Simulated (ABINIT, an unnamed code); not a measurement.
# BaO (Fm-3m): Raman and infrared activity

Wanted: vibrational spectra of BaO (Fm-3m) from linear and non-linear response.

Method: DFT LDA, scalar-relativistic, plane waves, PseudoDojo norm-conserving pseudopotentials, in ABINIT 10.8.3.

The database entry behind the starting cell differs from later determinations by our own check (0.1 to 0.3 % short, probably kX units), so it need not match the best structure at ambient conditions.

## (1) The starting structure

Symmetry: Fm-3m, No. 225, cubic system. The conventional cell has a = 5.429 Å, b = 5.429 Å, c = 5.429 Å, α = 90.00°, β = 90.00°, γ = 90.00°. Nearest to Ba lie 6 O at 2.71 Å. Nearest to O lie 6 Ba at 2.71 Å. Farther neighbours and most contacts between anions are not listed.

## (2) Relaxation

The harmonic expansion needs vanishing forces, and a free crystal bears no stress, so cell and atoms are brought to rest. Stress is more sensitive to the basis than forces are: the last 3 Ha under the cutoff are smoothed with ecutsm, and the cutoff is raised above that of the later runs.

The starting cell comes from a relaxation made beforehand in the unnamed code (LDA, PseudoDojo NC).

The input, relax.abi:

```
# relaxation
ionmov 2
optcell 2
dilatmx 1.08
ntime 40
tolmxf 1.0d-05
tolvrs 1.0d-14
prtwf 0
prtden 0
chksymtnons 0

# basis, mesh and filling
ecut 44.0
ecutsm 3.0
ngkpt 8 8 8
nshiftk 1
shiftk 0.0 0.0 0.0
istwfk *1
occopt 1
nband 8
nstep 100
diemac 9.0
prtebands 0
prtgsr 0

# cell and atoms
acell 3*1.0 Angstrom
rprim 
    0.0 2.714600675 2.714600675
    2.714600675 0.0 2.714600675
    2.714600675 2.714600675 0.0
ntypat 2
znucl 56 8
natom 2
typat 1 2
xred 
    0.0 0.0 0.0
    0.5 0.5 0.5
pp_dirpath "./pseudo"
pseudos "Ba.upf, O.upf"
```

Run with:

```bash
$ OMP_NUM_THREADS=1 mpirun -n 4 abinit relax.abi > relax.log
```

Numbers of over 12 decimals in the logs are rounded to 6 here.

relax.abo, the main output file:

```text
[banners, grids, parts of the stress and lines that vanish by symmetry left out]
- input  file    -> relax.abi
- output file    -> relax.abo
- root for input  files -> relaxi
[...]
Symmetries : space group Fm -3 m (#225); Bravais cF (face-center cubic)
[...]
mpw =        4766          nfft =      110592          nkpt =          29
[...]
== DATASET  1 ==================================================================
[...]
cutoff_energies: {ecut:  44.0, pawecutdg:  -1.0, }
[...]
ETOT  1  -44.609550923952    -4.461E+01 1.823E-01 7.177E+02
 ETOT  2  -44.704814225663    -9.526E-02 2.957E-03 5.148E+02
 ETOT  3  -44.756219768296    -5.141E-02 2.467E-03 2.498E+02
 ETOT  4  -44.778132092865    -2.191E-02 7.076E-04 7.292E+01
 ETOT  5  -44.787580532170    -9.448E-03 1.450E-04 4.005E-01
[...]
At SCF step   18       vres2   =  9.85E-15 < tolvrs=  1.00E-14 =>converged.
[...]
sigma(1 1)= -3.78014759E-05  sigma(3 2)=  0.00000000E+00
  sigma(2 2)= -3.78014759E-05  sigma(3 1)=  0.00000000E+00
  sigma(3 3)= -3.78014759E-05  sigma(2 1)=  0.00000000E+00
[...]
convergence: {deltae:  1.634E-12, res2:  9.851E-15, residm:  1.030E-14, diffor: null, }
etotal    :  -4.47876373E+01
[...]
ETOT  1  -44.787335690674    -4.479E+01 2.298E-07 2.558E+00
[...]
At SCF step   13       vres2   =  6.55E-15 < tolvrs=  1.00E-14 =>converged.
[...]
sigma(1 1)= -2.74500438E-05  sigma(3 2)=  0.00000000E+00
  sigma(2 2)= -2.74500438E-05  sigma(3 1)=  0.00000000E+00
  sigma(3 3)= -2.74500438E-05  sigma(2 1)=  0.00000000E+00
[...]
convergence: {deltae: -1.172E-12, res2:  6.549E-15, residm:  3.886E-17, diffor: null, }
etotal    :  -4.47876673E+01
[...]
ETOT  1  -44.785221765244    -4.479E+01 1.927E-06 1.895E+01
[...]
At SCF step   13       vres2   =  9.99E-15 < tolvrs=  1.00E-14 =>converged.
[...]
sigma(1 1)= -4.95962033E-07  sigma(3 2)=  0.00000000E+00
  sigma(2 2)= -4.95962033E-07  sigma(3 1)=  0.00000000E+00
  sigma(3 3)= -4.95962033E-07  sigma(2 1)=  0.00000000E+00
[...]
convergence: {deltae:  1.577E-12, res2:  9.985E-15, residm:  4.947E-16, diffor: null, }
etotal    :  -4.47877016E+01
[...]
ETOT  1  -44.787700826770    -4.479E+01 8.485E-10 6.255E-03
[...]
ETOT 10  -44.787701642185     1.123E-12 9.601E-17 2.909E-14
 ETOT 11  -44.787701642187    -1.691E-12 1.236E-17 4.353E-16
 At SCF step   11       vres2   =  4.35E-16 < tolvrs=  1.00E-14 =>converged.
[...]
sigma(1 1)= -6.76138959E-09  sigma(3 2)=  0.00000000E+00
  sigma(2 2)= -6.76138959E-09  sigma(3 1)=  0.00000000E+00
  sigma(3 3)= -6.76138959E-09  sigma(2 1)=  0.00000000E+00
[...]
convergence: {deltae: -1.691E-12, res2:  4.353E-16, residm:  1.236E-17, diffor: null, }
etotal    :  -4.47877016E+01
[...]
At Broyd/MD step   4, gradients are converged :
[...]
sigma(1 1)= -6.76138959E-09  sigma(3 2)=  0.00000000E+00
  sigma(2 2)= -6.76138959E-09  sigma(3 1)=  0.00000000E+00
  sigma(3 3)= -6.76138959E-09  sigma(2 1)=  0.00000000E+00
[...]
- sigma(1 1)= -1.98926950E-04  sigma(3 2)=  0.00000000E+00
- sigma(2 2)= -1.98926950E-04  sigma(3 1)=  0.00000000E+00
- sigma(3 3)= -1.98926950E-04  sigma(2 1)=  0.00000000E+00
[...]
fcart     -0.0000000000E+00 -0.0000000000E+00 -0.0000000000E+00
           strten     -6.7613895880E-09 -6.7613895871E-09 -6.7613895862E-09
================================================================================

[key lines of the parts left out:]
pressure_GPa:   1.9893E-04
Total energy (etotal) [Ha]= -4.47877016421866E+01
```

Run time: 59 s. Hardware: 4 MPI ranks of Intel Xeon at 2.70GHz, shared host; 3.9 min of CPU time.

Step by step:

```
step  energy less that of the first step (eV)  largest force (eV/Å)  volume (Å³)
   1                                   0.0000                0.0000        40.01
   2                                  -0.0008                0.0000        40.14
   3                                  -0.0018                0.0000        40.51
   4                                  -0.0018                0.0000        40.52
```

```csv
"conventional cell, symmetrised",before,after,change
a (Å),5.429,5.452,+0.4 %
b (Å),5.429,5.452,+0.4 %
c (Å),5.429,5.452,+0.4 %
volume (Å³/atom),20.00,20.26,+1.3 %
```

The relaxed structure:

```xyz
2
Lattice="0.0000 2.7261 2.7261 2.7261 0.0000 2.7261 2.7261 2.7261 0.0000" Properties=species:S:1:pos:R:3 pbc="T T T"
Ba    0.0000    0.0000    0.0000
O     2.7261    2.7261    2.7261
```

Numbers from this step:

| Item | Value |
| --- | --- |
| volume per atom | 20.26 Å³ |
| pressure | 1.99e-4 GPa |

The volume changes by +1.3 % from the cell with which this run began.

## (3) Ground state

First-order wavefunctions inherit every error of the ground state, hence the very tight tolvrs. The mesh is shifted off Γ, since shifted meshes converge sums over the zone faster.

The input, gs.abi:

```
# ground state
tolvrs 1.0d-16
prtden 1
prtwf 1

# basis, mesh and filling
ecut 36.0
ngkpt 6 6 6
nshiftk 4
shiftk 
    0.5 0.5 0.5
    0.5 0.0 0.0
    0.0 0.5 0.0
    0.0 0.0 0.5
istwfk *1
occopt 1
nband 8
nstep 100
diemac 9.0
prtebands 0
prtgsr 0

# cell and atoms
acell 3*1.0 Angstrom
rprim 
    0.0 2.726098673 2.726098673
    2.726098673 0.0 2.726098673
    2.726098673 2.726098673 0.0
ntypat 2
znucl 56 8
natom 2
typat 1 2
xred 
    0.0 0.0 0.0
    0.5 0.5 0.5
pp_dirpath "./pseudo"
pseudos "Ba.upf, O.upf"
```

Run with:

```bash
$ OMP_NUM_THREADS=1 mpirun -n 4 abinit gs.abi > gs.log
```

gs.abo, the main output file:

```text
[banners, grids, parts of the stress and lines that vanish by symmetry left out]
- input  file    -> gs.abi
- output file    -> gs.abo
- root for input  files -> gsi
[...]
Symmetries : space group Fm -3 m (#225); Bravais cF (face-center cubic)
[...]
mpw =        2832          nfft =       64000          nkpt =          28
[...]
== DATASET  1 ==================================================================
[...]
cutoff_energies: {ecut:  36.0, pawecutdg:  -1.0, }
[...]
ETOT  1  -44.623569978382    -4.462E+01 1.302E-01 3.960E+02
 ETOT  2  -44.703410850152    -7.984E-02 1.878E-02 2.809E+02
 ETOT  3  -44.754200502959    -5.079E-02 4.677E-03 1.507E+02
 ETOT  4  -44.777166919847    -2.297E-02 7.035E-04 4.507E+01
 ETOT  5  -44.787255486034    -1.009E-02 1.550E-04 3.801E-01
[...]
ETOT 20  -44.787349586816    -5.329E-13 5.046E-18 4.117E-15
 ETOT 21  -44.787349586815     8.455E-13 1.107E-19 1.186E-17
 At SCF step   21       vres2   =  1.19E-17 < tolvrs=  1.00E-16 =>converged.
[...]
sigma(1 1)=  1.58971573E-05  sigma(3 2)=  0.00000000E+00
  sigma(2 2)=  1.58971573E-05  sigma(3 1)=  0.00000000E+00
  sigma(3 3)=  1.58971573E-05  sigma(2 1)=  0.00000000E+00
[...]
convergence: {deltae:  8.455E-13, res2:  1.186E-17, residm:  1.107E-19, diffor: null, }
etotal    :  -4.47873496E+01
[...]
sigma(1 1)=  1.58971573E-05  sigma(3 2)=  0.00000000E+00
  sigma(2 2)=  1.58971573E-05  sigma(3 1)=  0.00000000E+00
  sigma(3 3)=  1.58971573E-05  sigma(2 1)=  0.00000000E+00
[...]
- sigma(1 1)=  4.67710516E-01  sigma(3 2)=  0.00000000E+00
- sigma(2 2)=  4.67710516E-01  sigma(3 1)=  0.00000000E+00
- sigma(3 3)=  4.67710516E-01  sigma(2 1)=  0.00000000E+00
[...]
fcart     -0.0000000000E+00 -0.0000000000E+00 -0.0000000000E+00
           strten      1.5897157325E-05  1.5897157325E-05  1.5897157325E-05
================================================================================

[key lines of the parts left out:]
pressure_GPa:  -4.6771E-01
```

It took 13 s on 4 MPI ranks.

Numbers from this step:

| Quantity | Value |
| --- | --- |
| pressure | -0.4677 GPa |

The cell stands at -0.47 GPa: the relaxation ran with a smoothed and higher cutoff and on another k mesh.

## (4) Empty bands

Empty bands on the ground state's density check that the gap assumed so far is there in this cell.

The input, gap.abi:

```
# empty bands on the ground state's density
iscf -2
getden_filepath "gso_DEN"
tolwfr 1.0d-12
nbdbuf 2
prtwf 0

# basis, mesh and filling
ecut 36.0
ngkpt 8 8 8
nshiftk 1
shiftk 0.0 0.0 0.0
istwfk *1
occopt 1
nband 12
nstep 100
diemac 9.0
prtebands 0
prtgsr 0

# cell and atoms
acell 3*1.0 Angstrom
rprim 
    0.0 2.726098673 2.726098673
    2.726098673 0.0 2.726098673
    2.726098673 2.726098673 0.0
ntypat 2
znucl 56 8
natom 2
typat 1 2
xred 
    0.0 0.0 0.0
    0.5 0.5 0.5
pp_dirpath "./pseudo"
pseudos "Ba.upf, O.upf"
```

Run with:

```bash
$ OMP_NUM_THREADS=1 mpirun -n 4 abinit gap.abi > gap.log
```

gap.abo, the main output file:

```text
[banners, grids, parts of the stress and lines that vanish by symmetry left out]
- input  file    -> gap.abi
- output file    -> gap.abo
- root for input  files -> gapi
[...]
Symmetries : space group Fm -3 m (#225); Bravais cF (face-center cubic)
[...]
mpw =        2840          nfft =       64000          nkpt =          29
[...]
== DATASET  1 ==================================================================
[...]
cutoff_energies: {ecut:  36.0, pawecutdg:  -1.0, }
[...]
-outvars: echo values of variables after computation
            acell      1.8897261259E+00  1.8897261259E+00  1.8897261259E+00 Bohr
================================================================================
```

Run time: 7 s. Hardware: 4 MPI ranks; 27 s of CPU time.

This step gave:

* gap on the k-mesh: 1.699 eV

In this cell the gap on the mesh is 1.7 eV, direct, so fixed occupations hold.

## (5) Linear response at Γ

The derivative of the wavefunctions by k comes first, since the response to a field is built on it; then the field and the displacements that symmetry doesn't supply are solved at q = 0. By the 2n+1 theorem the first-order wavefunctions also give third derivatives: Raman tensors and the non-linear susceptibility.

It reads the wavefunctions written in step 3.

The input, dfpt_gamma.abi:

```
ndtset 3

# common to the responses
getwfk_filepath "gso_WFK"
kptopt 2
nqpt 1
qpt 0.0 0.0 0.0
asr 0
chneut 0

# d/dk
rfelfd1 2
rfdir1 1 1 1
iscf1 -3
tolwfr1 1.0d-20

# displacements, field
rfphon2 1
rfatpol2 1 2
rfdir2 1 1 1
rfelfd2 3
getddk2 1
tolvrs2 1.0d-10
prepanl2 1
prtden2 1

# third order
optdriver3 5
getden_filepath3 "gso_DEN"
get1den3 2
get1wf3 2
getddk3 1
d3e_pert1_elfd3 1
d3e_pert1_phon3 1
d3e_pert1_atpol3 1 2
d3e_pert1_dir3 1 1 1
d3e_pert2_elfd3 1
d3e_pert2_dir3 1 1 1
d3e_pert3_elfd3 1
d3e_pert3_dir3 1 1 1
usepead3 1
tolvrs3 1.0d-10

# basis, mesh and filling
ecut 36.0
ngkpt 6 6 6
nshiftk 4
shiftk 
    0.5 0.5 0.5
    0.5 0.0 0.0
    0.0 0.5 0.0
    0.0 0.0 0.5
istwfk *1
occopt 1
nband 8
nstep 100
diemac 9.0
prtebands 0
prtgsr 0

# cell and atoms
acell 3*1.0 Angstrom
rprim 
    0.0 2.726098673 2.726098673
    2.726098673 0.0 2.726098673
    2.726098673 2.726098673 0.0
ntypat 2
znucl 56 8
natom 2
typat 1 2
xred 
    0.0 0.0 0.0
    0.5 0.5 0.5
pp_dirpath "./pseudo"
pseudos "Ba.upf, O.upf"
```

Run with:

```bash
$ OMP_NUM_THREADS=1 mpirun -n 4 abinit dfpt_gamma.abi > dfpt_gamma.log
```

dfpt_gamma.abo, the main output file:

```text
[banners, grids, parts of the stress and lines that vanish by symmetry left out]
- input  file    -> dfpt_gamma.abi
- output file    -> dfpt_gamma.abo
- root for input  files -> dfpt_gammai
[...]
DATASET    1 : space group Fm -3 m (#225); Bravais cF (face-center cubic)
[...]
nfft =       64000          nkpt =         432
[...]
DATASET    2 : space group Fm -3 m (#225); Bravais cF (face-center cubic)
[...]
nfft =       64000          nkpt =         432
[...]
DATASET    3 : space group Fm -3 m (#225); Bravais cF (face-center cubic)
[...]
mpw =        2832          nfft =       64000          nkpt =         432
[...]
== DATASET  1 ==================================================================
[...]
cutoff_energies: {ecut:  36.0, pawecutdg:  -1.0, }
[...]
-  8.00000   6.00000  201201                  znucl, zion, pspdat
[...]
Perturbation : derivative vs k along direction   1
[...]
-ETOT  1  -19.239242196197     -1.924E+01 4.601E-01 0.000E+00
 ETOT  2  -19.307513387770     -6.827E-02 1.881E-02 0.000E+00
 ETOT  3  -19.309633957348     -2.121E-03 5.338E-04 0.000E+00
 ETOT  4  -19.309756130659     -1.222E-04 1.317E-04 0.000E+00
 ETOT  5  -19.309765606056     -9.475E-06 4.263E-06 0.000E+00
[...]
At SCF step   22   max residual=  9.99E-21 < tolwfr=  1.00E-20 =>converged.
[...]
Perturbation : derivative vs k along direction   2
[...]
-ETOT  1  -19.239242195918     -1.924E+01 4.601E-01 0.000E+00
[...]
At SCF step   22   max residual=  9.99E-21 < tolwfr=  1.00E-20 =>converged.
[...]
Perturbation : derivative vs k along direction   3
[...]
-ETOT  1  -19.239242195639     -1.924E+01 4.601E-01 0.000E+00
[...]
At SCF step   22   max residual=  9.99E-21 < tolwfr=  1.00E-20 =>converged.
[...]
1        1       1.3893754313   -0.0000000000
     1        2       0.6946877156   -0.0000000000
     1        3       0.6946877156   -0.0000000000
     2        1       0.6946877156   -0.0000000000
     2        2       1.3893754313   -0.0000000000
     2        3       0.6946877156   -0.0000000000
     3        1       0.6946877156   -0.0000000000
     3        2       0.6946877156   -0.0000000000
     3        3       1.3893754313   -0.0000000000
[...]
== DATASET  2 ==================================================================
[...]
cutoff_energies: {ecut:  36.0, pawecutdg:  -1.0, }
[...]
Perturbation : displacement of atom   1   along direction   1
[...]
-ETOT  1  0.933877     -6.560E+02 2.899E+00 9.787E+01
[...]
At SCF step   12       vres2   =  2.99E-12 < tolvrs=  1.00E-10 =>converged.
[...]
Perturbation : displacement of atom   2   along direction   1
[...]
-ETOT  1   4.198982     -3.136E+03 1.878E+00 3.815E+03
[...]
At SCF step   13       vres2   =  8.92E-12 < tolvrs=  1.00E-10 =>converged.
[...]
Perturbation : homogeneous electric field along direction   1
[...]
-ETOT  1  -75.355021487898     -7.536E+01 3.465E+00 1.467E+04
[...]
At SCF step   13       vres2   =  1.87E-11 < tolvrs=  1.00E-10 =>converged.
[...]
Perturbation : homogeneous electric field along direction   2
[...]
-ETOT  1  -75.355021486597     -7.536E+01 3.465E+00 1.467E+04
[...]
At SCF step   13       vres2   =  1.89E-11 < tolvrs=  1.00E-10 =>converged.
[...]
Perturbation : homogeneous electric field along direction   3
[...]
-ETOT  1  -75.355021485294     -7.536E+01 3.465E+00 1.467E+04
[...]
ETOT 12  -80.697966533253     -3.070E-10 3.894E-10 1.347E-10
 ETOT 13  -80.697966533298     -4.478E-11 6.023E-11 1.274E-11
 At SCF step   13       vres2   =  1.27E-11 < tolvrs=  1.00E-10 =>converged.
[...]
Dielectric tensor, in cartesian coordinates,
[...]
1    4   1    4         4.3241530125        -0.0000000000
   1    4   2    4        -0.0000000000        -0.0000000000
   1    4   3    4        -0.0000000000        -0.0000000000
   2    4   1    4        -0.0000000000        -0.0000000000
   2    4   2    4         4.3241530125        -0.0000000000
   2    4   3    4        -0.0000000000        -0.0000000000
   3    4   1    4        -0.0000000000        -0.0000000000
   3    4   2    4        -0.0000000000        -0.0000000000
   3    4   3    4         4.3241530125        -0.0000000000
  Effective charges, in cartesian coordinates,
[...]
1    1   1    4         2.7960993540         0.0000000000
   2    1   1    4        -0.0000000000         0.0000000000
   3    1   1    4         0.0000000000         0.0000000000
   1    2   1    4        -2.7952817869         0.0000000000
   2    2   1    4        -0.0000000000         0.0000000000
[...]
Effective charges, in cartesian coordinates,
[...]
2    4   1    2        -0.0000000000         0.0000000000
   3    4   1    2         0.0000000000         0.0000000000
   1    4   2    2        -0.0000000000         0.0000000000
   2    4   2    2        -2.7952817464         0.0000000000
   3    4   2    2        -0.0000000000         0.0000000000
   1    4   3    2         0.0000000000         0.0000000000
   2    4   3    2         0.0000000000         0.0000000000
   3    4   3    2        -2.7952817464         0.0000000000
  Phonon wavevector (reduced coordinates) :  0.00000  0.00000  0.00000
 Phonon energies in Hartree :
[...]
Phonon frequencies in cm-1    :
-  1.940608E+00  1.940608E+00  1.940608E+00  9.824603E+01  9.824603E+01
-  9.824603E+01
  Phonon at Gamma, with non-analyticity in the
[...]
Phonon energies in Hartree :
[...]
Phonon frequencies in cm-1    :
-  1.940608E+00  1.940608E+00  1.944188E+00  9.824603E+01  9.824603E+01
-  4.034807E+02
  Phonon at Gamma, with non-analyticity in the
[...]
Phonon energies in Hartree :
[...]
Phonon frequencies in cm-1    :
-  1.940608E+00  1.940608E+00  1.944188E+00  9.824603E+01  9.824603E+01
-  4.034807E+02
  Phonon at Gamma, with non-analyticity in the
[...]
Phonon energies in Hartree :
[...]
Phonon frequencies in cm-1    :
-  1.940608E+00  1.940608E+00  1.944188E+00  9.824603E+01  9.824603E+01
-  4.034807E+02
[...]
== DATASET  3 ==================================================================
[...]
cutoff_energies: {ecut:  36.0, pawecutdg:  -1.0, }
[...]
1          1       -0.000000000       -0.000000000       -0.000000000
[...]
1          2       -0.000000000       -0.000000000       -0.000000000
[...]
1          3       -0.000000000       -0.000000000       -0.000000000
[...]
2          1       -0.000000000       -0.000000000       -0.000000000
[...]
2          2       -0.000000000       -0.000000000       -0.000000000
[...]
2          3       -0.000000000       -0.000000000       -0.000000000
[...]
strten2     0.0000000000E+00  0.0000000000E+00  0.0000000000E+00
           strten3     0.0000000000E+00  0.0000000000E+00  0.0000000000E+00
================================================================================
```

Run time: 18 min. Hardware: 4 MPI ranks; 72 min of CPU time.

Numbers from this step:

```
miss of the charge sum rule                                       : 8.18e-4 e
largest acoustic frequency at the zone centre before the sum rule : 1.94 cm⁻¹
highest optical zone-centre mode (no LO-TO term)                  : 98.25 cm⁻¹
lowest optical zone-centre mode                                   : 98.25 cm⁻¹
mean high-frequency dielectric constant                           : 4.324
largest Born charge in size (third of the trace)                  : 2.796 e
```

Born charge (rows field, columns displacement), before the sum rule (e), principal values of the symmetric part by kind of site:

```csv
atom,atoms with these values,low,middle,high,mean
Ba1,1,2.80,2.80,2.80,2.80
O2,1,-2.80,-2.80,-2.80,-2.80
```

In full for Ba1:

```
2.80 0.00 0.00
0.00 2.80 0.00
0.00 0.00 2.80
```

High-frequency dielectric tensor:

```
4.32 0.00 0.00
0.00 4.32 0.00
0.00 0.00 4.32
```

The acoustic modes at Γ come out as far as 1.9 cm⁻¹ from zero, where they should vanish, a small numerical error; the Born charges miss their sum rule by 8.2e-4 e, which is good.

[end of part 1 of 3]

[Host names and launcher messages were left out of these logs when they were recorded.]

[Logs are printed without paths, hosts, clocks, repeated set-up lines and the standing remarks that a program may print on its own settings, such as how far it seeks lower states.]

[Hosts, paths, dates, database ids (printed as entryN), source tags and the programs' standing remarks are cut or masked in the printed files.]
